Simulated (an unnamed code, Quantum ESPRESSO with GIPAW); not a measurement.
## K2CaC2O6 (Butschliite): relaxing the structure ahead of an NMR calculation

Aim: relax the atoms of K2CaC2O6 (Butschliite) and see how far that moves its NMR shieldings.

Method: DFT, PBEsol, plane-wave PAW (pslibrary 1.0.0 recipes), relaxation, in Quantum ESPRESSO with GIPAW 8.0dev (patched build).

## Step 1: The structure

The structure is trigonal, space group R-3m (No. 166). The conventional cell has a = 5.382 Å, b = 5.382 Å, c = 18.156 Å, α = 90.00°, β = 90.00°, γ = 120.00°. Nearest to Ca lie 6 O at 2.32 Å. K has 9 O at 2.82 to 2.98 Å nearest. Nearest to O lie 1 C at 1.28 Å and 1 Ca at 2.32 Å and 3 K at 2.82 to 2.98 Å. Nearest to C lie 3 O at 1.28 Å. Farther neighbours and most contacts between anions are not listed.

## Step 2: Relaxation

The atoms that the input leaves free are moved downhill until their forces fall under the threshold; the cell stays fixed.

Contents of relax.in:

```
&control
  calculation = 'relax'
  prefix = 'x'
  outdir = './tmp/'
  pseudo_dir = './'
  nstep = 50
  forc_conv_thr = 6.0d-04
  etot_conv_thr = 1.0d-05
/
&system
  ibrav = 0
  nat = 11
  ntyp = 4
  ecutwfc = 50
  ecutrho = 330
  nbnd = 36
/
&electrons
  conv_thr = 1.0d-08
  mixing_beta = 0.7
  electron_maxstep = 100
/
&ions
/
ATOMIC_SPECIES
  Ca 40.078 Ca.pbesol-spn-kjpaw_psl.1.0.0-gipaw.UPF
  K 39.098 K.pbesol-spn-kjpaw_psl.1.0.0-gipaw.UPF
  O 15.999 O.pbesol-n-kjpaw_psl.1.0.0-gipaw.UPF
  C 12.011 C.pbesol-n-kjpaw_psl.1.0.0-gipaw.UPF
CELL_PARAMETERS angstrom
  2.69110000 1.55370731 6.05200000
  -2.69110000 1.55370731 6.05200000
  0.00000000 -3.10741462 6.05200000
ATOMIC_POSITIONS crystal
  Ca 0.00000000 0.00000000 0.00000000
  K 0.79073000 0.79073000 0.79073000
  K 0.20927000 0.20927000 0.20927000
  O 0.27472000 0.27472000 0.68800000
  O 0.68800000 0.27472000 0.27472000
  O 0.27472000 0.68800000 0.27472000
  O 0.31200000 0.72528000 0.72528000
  O 0.72528000 0.72528000 0.31200000
  O 0.72528000 0.31200000 0.72528000
  C 0.41169000 0.41169000 0.41169000
  C 0.58831000 0.58831000 0.58831000
K_POINTS automatic
  4 4 4 0 0 0
```

Command:

```
> mpirun -np 4 pw.x -nk 4 -in relax.in > relax.out
```

What it wrote:

```text
using ibrav=0 with symmetry is DISCOURAGED, use correct ibrav instead

     bravais-lattice index     =            0
     lattice parameter (alat)  =      12.8561  a.u.
     unit-cell volume          =    1024.5799 (a.u.)^3
     number of atoms/cell      =           11
     number of atomic types    =            4
     number of electrons       =        72.00
     number of Kohn-Sham states=           36
     kinetic-energy cutoff     =      50.0000  Ry
     charge density cutoff     =     330.0000  Ry
     scf convergence threshold =      1.0E-08
     mixing beta               =       0.7000
     number of iterations used =            8  plain     mixing
     energy convergence thresh.=      1.0E-05
     force convergence thresh. =      6.0E-04
     Exchange-correlation= SLA-PW-PSX-PSC
                           (   1   4  10   8   0   0   0)
     nstep                     =           50

     celldm(1)=  12.856074  celldm(2)=   0.000000  celldm(3)=   0.000000
     celldm(4)=   0.000000  celldm(5)=   0.000000  celldm(6)=   0.000000

     crystal axes: (cart. coord. in units of alat)
               a(1) = (   0.395567   0.228381   0.889589 )
               a(2) = (  -0.395567   0.228381   0.889589 )
               a(3) = (   0.000000  -0.456762   0.889589 )

     reciprocal axes: (cart. coord. in units 2 pi/alat)
               b(1) = (  1.264007  0.729775  0.374705 )
               b(2) = ( -1.264007  0.729775  0.374705 )
               b(3) = (  0.000000 -1.459550  0.374705 )

     PseudoPot. # 1 for Ca read from file:
     ./Ca.pbesol-spn-kjpaw_psl.1.0.0-gipaw.UPF

     PseudoPot. # 2 for K  read from file:
     ./K.pbesol-spn-kjpaw_psl.1.0.0-gipaw.UPF

     PseudoPot. # 3 for O  read from file:
     ./O.pbesol-n-kjpaw_psl.1.0.0-gipaw.UPF

     PseudoPot. # 4 for C  read from file:
     ./C.pbesol-n-kjpaw_psl.1.0.0-gipaw.UPF

     atomic species   valence    mass     pseudopotential
     Ca               10.00    40.07800     Ca( 1.00)
     K                 9.00    39.09800     K ( 1.00)
     O                 6.00    15.99900     O ( 1.00)
     C                 4.00    12.01100     C ( 1.00)

     12 Sym. Ops., with inversion, found

   Cartesian axes

     site n.     atom                  positions (alat units)
         1        Ca     tau(   1) = (   0.0000000   0.0000000   0.0000000  )
         2        K      tau(   2) = (  -0.0000000   0.0000000   2.1102743  )
         3        K      tau(   3) = (  -0.0000000  -0.0000000   0.5584929  )
         4        O      tau(   4) = (   0.0000000  -0.1887705   1.1008131  )
         5        O      tau(   5) = (   0.1634800   0.0943852   1.1008131  )
         6        O      tau(   6) = (  -0.1634800   0.0943852   1.1008131  )
         7        O      tau(   7) = (  -0.1634800  -0.0943852   1.5679541  )
         8        O      tau(   8) = (   0.0000000   0.1887705   1.5679541  )
         9        O      tau(   9) = (   0.1634800  -0.0943852   1.5679541  )
        10        C      tau(  10) = (  -0.0000000  -0.0000000   1.0987048  )
        11        C      tau(  11) = (   0.0000000   0.0000000   1.5700624  )

     number of k points=    13
                       cart. coord. in units 2pi/alat
        k(    1) = (   0.0000000   0.0000000   0.0000000), wk =   0.0312500
        k(    2) = (   0.0000000  -0.3648875   0.0936762), wk =   0.1875000
        k(    3) = (  -0.0000000   0.7297751  -0.1873524), wk =   0.0937500
        k(    4) = (  -0.3160019  -0.1824438   0.1873524), wk =   0.1875000
        k(    5) = (  -0.3160019   0.9122188  -0.0936762), wk =   0.3750000
        k(    6) = (  -0.3160019   0.5473313  -0.0000000), wk =   0.1875000
        k(    7) = (   0.6320037   0.3648875  -0.3747048), wk =   0.0937500
        k(    8) = (   0.0000000   0.0000000   0.2810286), wk =   0.0625000
        k(    9) = (   0.0000000   1.0946626  -0.0000000), wk =   0.1875000
        k(   10) = (   0.0000000   0.7297751   0.0936762), wk =   0.1875000
        k(   11) = (   0.9480056   0.5473313  -0.2810286), wk =   0.1875000
        k(   12) = (   0.9480056   0.1824438  -0.1873524), wk =   0.1875000
        k(   13) = (   0.0000000   0.0000000  -0.5620573), wk =   0.0312500

     Dense  grid:   103729 G-vectors     FFT dimensions: (  75,  75,  75)

     Smooth grid:    48867 G-vectors     FFT dimensions: (  60,  60,  60)

     Check: negative core charge=   -0.000006

     Initial potential from superposition of free atoms

     starting charge      71.9582, renormalised to      72.0000
     Starting wfcs are   56 randomized atomic wfcs

     Self-consistent Calculation

     iteration #  1     ecut=    50.00 Ry     beta= 0.70
     Davidson diagonalization with overlap
     ethr =  1.00E-02,  avg # of iterations =  2.0

     total energy              =    -637.08484177 Ry
     estimated scf accuracy    <       2.24275368 Ry

     iteration #  2     ecut=    50.00 Ry     beta= 0.70
     Davidson diagonalization with overlap
     ethr =  3.11E-03,  avg # of iterations =  6.5

     total energy              =    -638.21013093 Ry
     estimated scf accuracy    <       2.13697332 Ry

     iteration #  3     ecut=    50.00 Ry     beta= 0.70
     Davidson diagonalization with overlap
     ethr =  2.97E-03,  avg # of iterations =  2.0

     total energy              =    -638.00645323 Ry
[...]
NEW-OLD atomic charge density approx. for the potential

     Check: negative core charge=   -0.000006

     Self-consistent Calculation

[...]
End of self-consistent calculation
     [one-electron energies left out]

!    total energy              =    -638.53215943 Ry
     total all-electron energy =     -4817.121459 Ry
[...]
The total energy is the sum of the following terms:
     one-electron contribution =    -151.40204080 Ry
     hartree contribution      =     112.09388327 Ry
     xc contribution           =     -87.97005638 Ry
     ewald contribution        =    -278.22210780 Ry
     one-center paw contrib.   =    -233.03183772 Ry

     convergence has been achieved in  11 iterations

     Forces acting on atoms (cartesian axes, Ry/au):

[...]
Total force =     0.035248     Total SCF correction =     0.000130
     Energy error            =      1.8E-03 Ry
     Gradient error          =      1.4E-02 Ry/Bohr

     number of scf cycles    =   2
     number of bfgs steps    =   1

     energy             old  =    -638.5303949423 Ry
     energy             new  =    -638.5321594297 Ry

     CASE: energy            _new < energy            _old

     new trust radius        =       0.0099402750 bohr
     new conv_thr            =       0.0000000024 Ry

ATOMIC_POSITIONS (crystal)
[...]
XML data file
     NEW-OLD atomic charge density approx. for the potential

     Check: negative core charge=   -0.000006

     Self-consistent Calculation

[...]
End of self-consistent calculation
     [one-electron energies left out]

!    total energy              =    -638.53261041 Ry
     total all-electron energy =     -4817.121910 Ry
[...]
The total energy is the sum of the following terms:
     one-electron contribution =    -152.12528445 Ry
     hartree contribution      =     112.45029120 Ry
     xc contribution           =     -88.00906757 Ry
     ewald contribution        =    -277.81633192 Ry
     one-center paw contrib.   =    -233.03221768 Ry

     convergence has been achieved in  12 iterations

     Forces acting on atoms (cartesian axes, Ry/au):

[...]
Total force =     0.002035     Total SCF correction =     0.000007
     Energy error            =      4.5E-04 Ry
     Gradient error          =      8.4E-04 Ry/Bohr

     number of scf cycles    =   3
     number of bfgs steps    =   2

     energy             old  =    -638.5321594297 Ry
     energy             new  =    -638.5326104124 Ry

     CASE: energy            _new < energy            _old

     new trust radius        =       0.0008674429 bohr
     new conv_thr            =       0.0000000001 Ry

ATOMIC_POSITIONS (crystal)
[...]
XML data file
     NEW-OLD atomic charge density approx. for the potential

     Check: negative core charge=   -0.000006

     Self-consistent Calculation

[...]
Threshold (ethr) on eigenvalues was too large:
     Diagonalizing with lowered threshold

[...]
total energy              =    -638.53261263 Ry
[...]
iteration #  4     ecut=    50.00 Ry     beta= 0.70
     Davidson diagonalization with overlap
     ethr =  4.87E-11,  avg # of iterations =  3.7

     total energy              =    -638.53261263 Ry
     estimated scf accuracy    <          1.7E-09 Ry

     iteration #  5     ecut=    50.00 Ry     beta= 0.70
     Davidson diagonalization with overlap
     ethr =  2.35E-12,  avg # of iterations = 11.2

     total energy              =    -638.53261263 Ry
     estimated scf accuracy    <          7.5E-09 Ry

     iteration #  6     ecut=    50.00 Ry     beta= 0.70
     Davidson diagonalization with overlap
     ethr =  2.35E-12,  avg # of iterations =  4.4

     total energy              =    -638.53261263 Ry
     estimated scf accuracy    <          1.2E-09 Ry

     iteration #  7     ecut=    50.00 Ry     beta= 0.70
     Davidson diagonalization with overlap
     ethr =  1.69E-12,  avg # of iterations =  6.5

     total energy              =    -638.53261263 Ry
     estimated scf accuracy    <          7.2E-10 Ry

     iteration #  8     ecut=    50.00 Ry     beta= 0.70
     Davidson diagonalization with overlap
     ethr =  9.96E-13,  avg # of iterations =  2.5

     End of self-consistent calculation
     [one-electron energies left out]

!    total energy              =    -638.53261263 Ry
     total all-electron energy =     -4817.121912 Ry
     estimated scf accuracy    <          7.5E-11 Ry

     The total energy is the sum of the following terms:
     one-electron contribution =    -152.16185428 Ry
     hartree contribution      =     112.46813171 Ry
     xc contribution           =     -88.01086962 Ry
     ewald contribution        =    -277.79578684 Ry
     one-center paw contrib.   =    -233.03223361 Ry

     convergence has been achieved in   8 iterations

     Forces acting on atoms (cartesian axes, Ry/au):

[...]
atom    7 type  3   force =    -0.00002228   -0.00001286    0.00011436
     atom    8 type  3   force =     0.00000000    0.00002573    0.00011436
     atom    9 type  3   force =     0.00002228   -0.00001286    0.00011436
     atom   10 type  4   force =     0.00000000   -0.00000000    0.00022941
     atom   11 type  4   force =    -0.00000000    0.00000000   -0.00022941

     Total force =     0.000552     Total SCF correction =     0.000039
     Energy error            =      2.2E-06 Ry
     Gradient error          =      2.4E-04 Ry/Bohr

     bfgs converged in   4 scf cycles and   3 bfgs steps
     (criteria: energy <  1.0E-05 Ry, force <  6.0E-04 Ry/Bohr)

     End of BFGS Geometry Optimization

     Final energy             =    -638.5326126350 Ry

     File ./tmp/x.bfgs deleted, as requested
Begin final coordinates

ATOMIC_POSITIONS (crystal)
[...]
O                0.3095816493        0.7266378142        0.7266378142
O                0.7266378142        0.7266378142        0.3095816493
O                0.7266378142        0.3095816493        0.7266378142
C                0.4119015281        0.4119015281        0.4119015281
C                0.5880984719        0.5880984719        0.5880984719
End final coordinates

     XML data file, charge density, pseudopotentials, collected wavefunctions

   JOB DONE.
```

Elapsed: 3.5 min, on 4 MPI ranks of Arm Neoverse V2, shared host; peak memory 0.9 GiB.

Relaxation path:

| step | energy less that of the first step (eV) | largest force (eV/Å) |
| --- | --- | --- |
| 1 | 0.0000 | 0.8405 |
| 2 | -0.0240 | 0.3693 |
| 3 | -0.0301 | 0.0215 |
| 4 | -0.0302 | 0.0062 |

The atoms that moved most (Å):

| atom | dx | dy | dz | length |
| --- | --- | --- | --- | --- |
| O6 | -0.010 | 0.006 | -0.002 | 0.012 |
| O5 | 0.010 | 0.006 | -0.002 | 0.012 |
| O7 | -0.010 | -0.006 | 0.002 | 0.012 |
| O9 | 0.010 | -0.006 | 0.002 | 0.012 |
| O4 | 0.000 | -0.012 | -0.002 | 0.012 |
| O8 | 0.000 | 0.012 | 0.002 | 0.012 |

Final coordinates:

```xyz
11
Lattice="2.6911 1.5537 6.0520 -2.6911 1.5537 6.0520 0.0000 -3.1074 6.0520" Properties=species:S:1:pos:R:3 pbc="T T T"
Ca    0.0000    0.0000    0.0000
K     0.0000    0.0000   14.3562
K     0.0000    0.0000    3.7998
O     0.0000   -1.2960    7.4872
O     1.1223    0.6480    7.4872
O    -1.1223    0.6480    7.4872
O    -1.1223   -0.6480   10.6688
O     0.0000    1.2960   10.6688
O     1.1223   -0.6480   10.6688
C     0.0000    0.0000    7.4785
C     0.0000    0.0000   10.6775
```

The relaxation ends 2.7 meV an atom lower, with a largest force of 0.0062 eV/Å.

## Step 3: Shieldings on the relaxed structure

The current that a uniform magnetic field induces gives the shielding at each nucleus.

pw.x and gipaw.x (a patched development version of Quantum ESPRESSO), PBEsol, 55 Ry, mesh 4×4×4.

Contents of nmr.in:

```
&inputgipaw
  job = 'nmr'
  prefix = 'x'
  tmp_dir = './tmp/'
  restart_mode = 'from_scratch'
  verbosity = 'low'
  q_gipaw = 0.01
  spline_ps = .true.
  conv_threshold = 1.0d-11
  use_nmr_macroscopic_shape = .false.
  pawproj(1) = .true.
  pawproj(2) = .true.
  pawproj(3) = .true.
  pawproj(4) = .true.
/
```

Command:

```
> mpirun -np 4 gipaw.x -in nmr.in > nmr.out
```

What it wrote:

```text
[banner, memory and clock lines left out]
[a note of our patched build left out]

     Parallelizing q-star over 1 images

     IMPORTANT: XC functional enforced from input :
     Exchange-correlation= PBESOL
                           (   1   4  10   8   0   0   0)
     Any further DFT definition will be discarded
     Please, verify this is what you really want

     Check: negative core charge=   -0.000006
[...]
projs nearly linearly dependent: l=0  n1,n2= 1, 2  s=  0.99168239
[...]
projs nearly linearly dependent: l=0  n1,n2= 1, 2  s=  0.99583929
[...]
WARNING: some symmetry operations do not permute x, y and z, so the susceptibility and the shape term are
     wrong: all shieldings move alike (in wurtzite BN nosym gave 13 and 6 ppm more at 3 and 6 points an axis).
     Run pw.x with nosym, and raise the mesh until the susceptibility stays

     alpha_pv=     76.1753 eV

     spline_ps is .false., expect some extrapolation errors

     q-space interpolation up to    66.00 Rydberg

     GIPAW job: nmr
[...]
Atom  2  K   pos: (  0.000000 -0.000000  2.110233)  Total sigma:        1179.09
[...]
K       2    anisotropy:      9.60    eta:    0.0000
[...]
Atom  3  K   pos: ( -0.000000  0.000000  0.558534)  Total sigma:        1179.09
[...]
Atom  4  O   pos: (  0.000000 -0.190495  1.100549)  Total sigma:          38.47
[...]
O       4    anisotropy:    166.85    eta:    0.9674
[...]
Atom  5  O   pos: (  0.164974  0.095248  1.100549)  Total sigma:          38.47
[...]
Atom  6  O   pos: ( -0.164974  0.095248  1.100549)  Total sigma:          38.47
[...]
Atom  7  O   pos: ( -0.164974 -0.095248  1.568219)  Total sigma:          38.47
[...]
Atom  8  O   pos: (  0.000000  0.190495  1.568219)  Total sigma:          38.47
[...]
Atom  9  O   pos: (  0.164974 -0.095248  1.568219)  Total sigma:          38.47
[...]
Atom 10  C   pos: (  0.000000  0.000000  1.099269)  Total sigma:          -4.67
[...]
C      10    anisotropy:     62.87    eta:    0.0000
[...]
Atom 11  C   pos: (  0.000000 -0.000000  1.569498)  Total sigma:          -4.67
[...]
```

Wall time 11 min (4 MPI ranks); peak memory 0.64 GiB.

Before and after:

| site | atom no. | mean bond before (Å) | after (Å) | σ_iso before (ppm) | after (ppm) |
| --- | --- | --- | --- | --- | --- |
| Ca | 1 | 2.321 | 2.311 | 1090.9 | 1088.0 |
| K | 2 | 2.878 | 2.876 | 1179.6 | 1179.1 |
| O | 4 | 2.448 | 2.447 | 46.9 | 38.5 |
| C | 10 | 1.284 | 1.296 | -1.5 | -4.7 |

## Step 4: What came out

```
σ_iso of Ca : 1088 ppm
σ_iso of K  : 1179.1 ppm
σ_iso of O  : 38.5 ppm
σ_iso of C  : -4.7 ppm
```

**Reading.** The largest change of shielding is -8.5 ppm, on O. The largest move of an atom is 0.012 Å in the cell's frame. Semilocal functionals place the empty 3d states of Ca too low, which is known to deshield neighbouring O too much. In PBE checks against another PAW code, field gradients made this way came out (cores as stored) 4 to 9 % larger on O (three silicas and corundum) and 6 % smaller on Al (corundum alone). This build of gipaw.x prints that it is not audited and that its numbers are no references by themselves. The session's other runs are not shown; 0 of its 12 runs failed.

[Banner, clock, file and message-heading lines were taken out of the pw.x and gipaw.x logs.]

[Logs are printed without paths, hosts, clocks, repeated set-up lines and the standing remarks that a program may print on its own settings, such as how far it seeks lower states.]

[Hosts, paths, dates, database ids (printed as entryN), source tags and the programs' standing remarks are cut or masked in the printed files.]
